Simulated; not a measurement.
Planning a run of the program on InAgTe2 (I-42d). The input:

```yaml
crystal:
  lattice:
    - [-3.2336, 3.2336, 6.31655]
    - [3.2336, -3.2336, 6.31655]
    - [3.2336, 3.2336, -6.31655]
  atoms:
    - { symbol: In, position: [0.5, 0.5, 0.0] }
    - { symbol: In, position: [0.25, 0.75, 0.5] }
    - { symbol: Ag, position: [0.0, 0.0, 0.0] }
    - { symbol: Ag, position: [0.75, 0.25, 0.5] }
    - { symbol: Te, position: [0.375, 0.3868, 0.5118] }
    - { symbol: Te, position: [0.6132, 0.125, 0.9882] }
    - { symbol: Te, position: [0.875, 0.8632, 0.4882] }
    - { symbol: Te, position: [0.1368, 0.625, 0.0118] }
kpoints:
  mp_grid: { grid: [4, 4, 4] }
  band_path:
    path:
      - [0.0, 0.0, 0.0]
      - [0.0, 0.0, 0.5]
      - [0.25, 0.25, 0.25]
      - [0.0, 0.5, 0.0]
      - [0.5, 0.5, -0.5]
      - [0.31551681, 0.68448319, -0.31551681]
      - [-0.31551681, 0.31551681, 0.31551681]
      - [-0.13103361, 0.13103361, 0.5]
    npoints: 1
hamiltonian:
  xc: hse06
  pseudopotentials: { kind: paw_fr, paw: { folder: soft_1 } }
scf:
  occupations: { method: fermi_dirac, width: 0.02 }
  n_extra_bands: 12
magnetization:
  noncollinear: true
  spin_orbit: true
output:
  eigenvalues: true
  write_density: true
  write_potential: true
  elf: true
  volumetric_format: npy
```

```sh
dft run input.yaml --threads 3 --pin off --max-ram 92160MiB --backend cuda --events-out ev --progress --plain --runs-dir out --devices 1 --max-vram 13GiB
```

How long will it take on 1 × NVIDIA H100 80GB HBM3 (shared by 6 runs) with 3 threads of AMD EPYC 7R13 (Zen 3), shared host, and how much memory?

It took 15 min; on shared hardware allow 7.3 min to 29 min. Peak host memory was 5.0 GiB. The sizes that set the cost: 5149 plane waves a state, 13 irreducible k points and 19 SCF cycles.

Exact exchange couples every pair of k points and filled bands, so it costs far more than a semilocal run.

[Paths, hosts, dates, memory and timing lines, banners, echoed tables and standing remarks are left out of the program output.]

[Logs are printed without paths, hosts, clocks, repeated set-up lines and the standing remarks that a program may print on its own settings, such as how far it seeks lower states.]

[Runs of the session that timed out or met a known fault of the program may be left out.]

[Cells called generated may have been cut or substituted from an entry of the Crystallography Open Database or the Materials Project.]

[Hosts, paths, dates, database ids (printed as entryN), source tags and the programs' standing remarks are cut or masked in the printed files.]
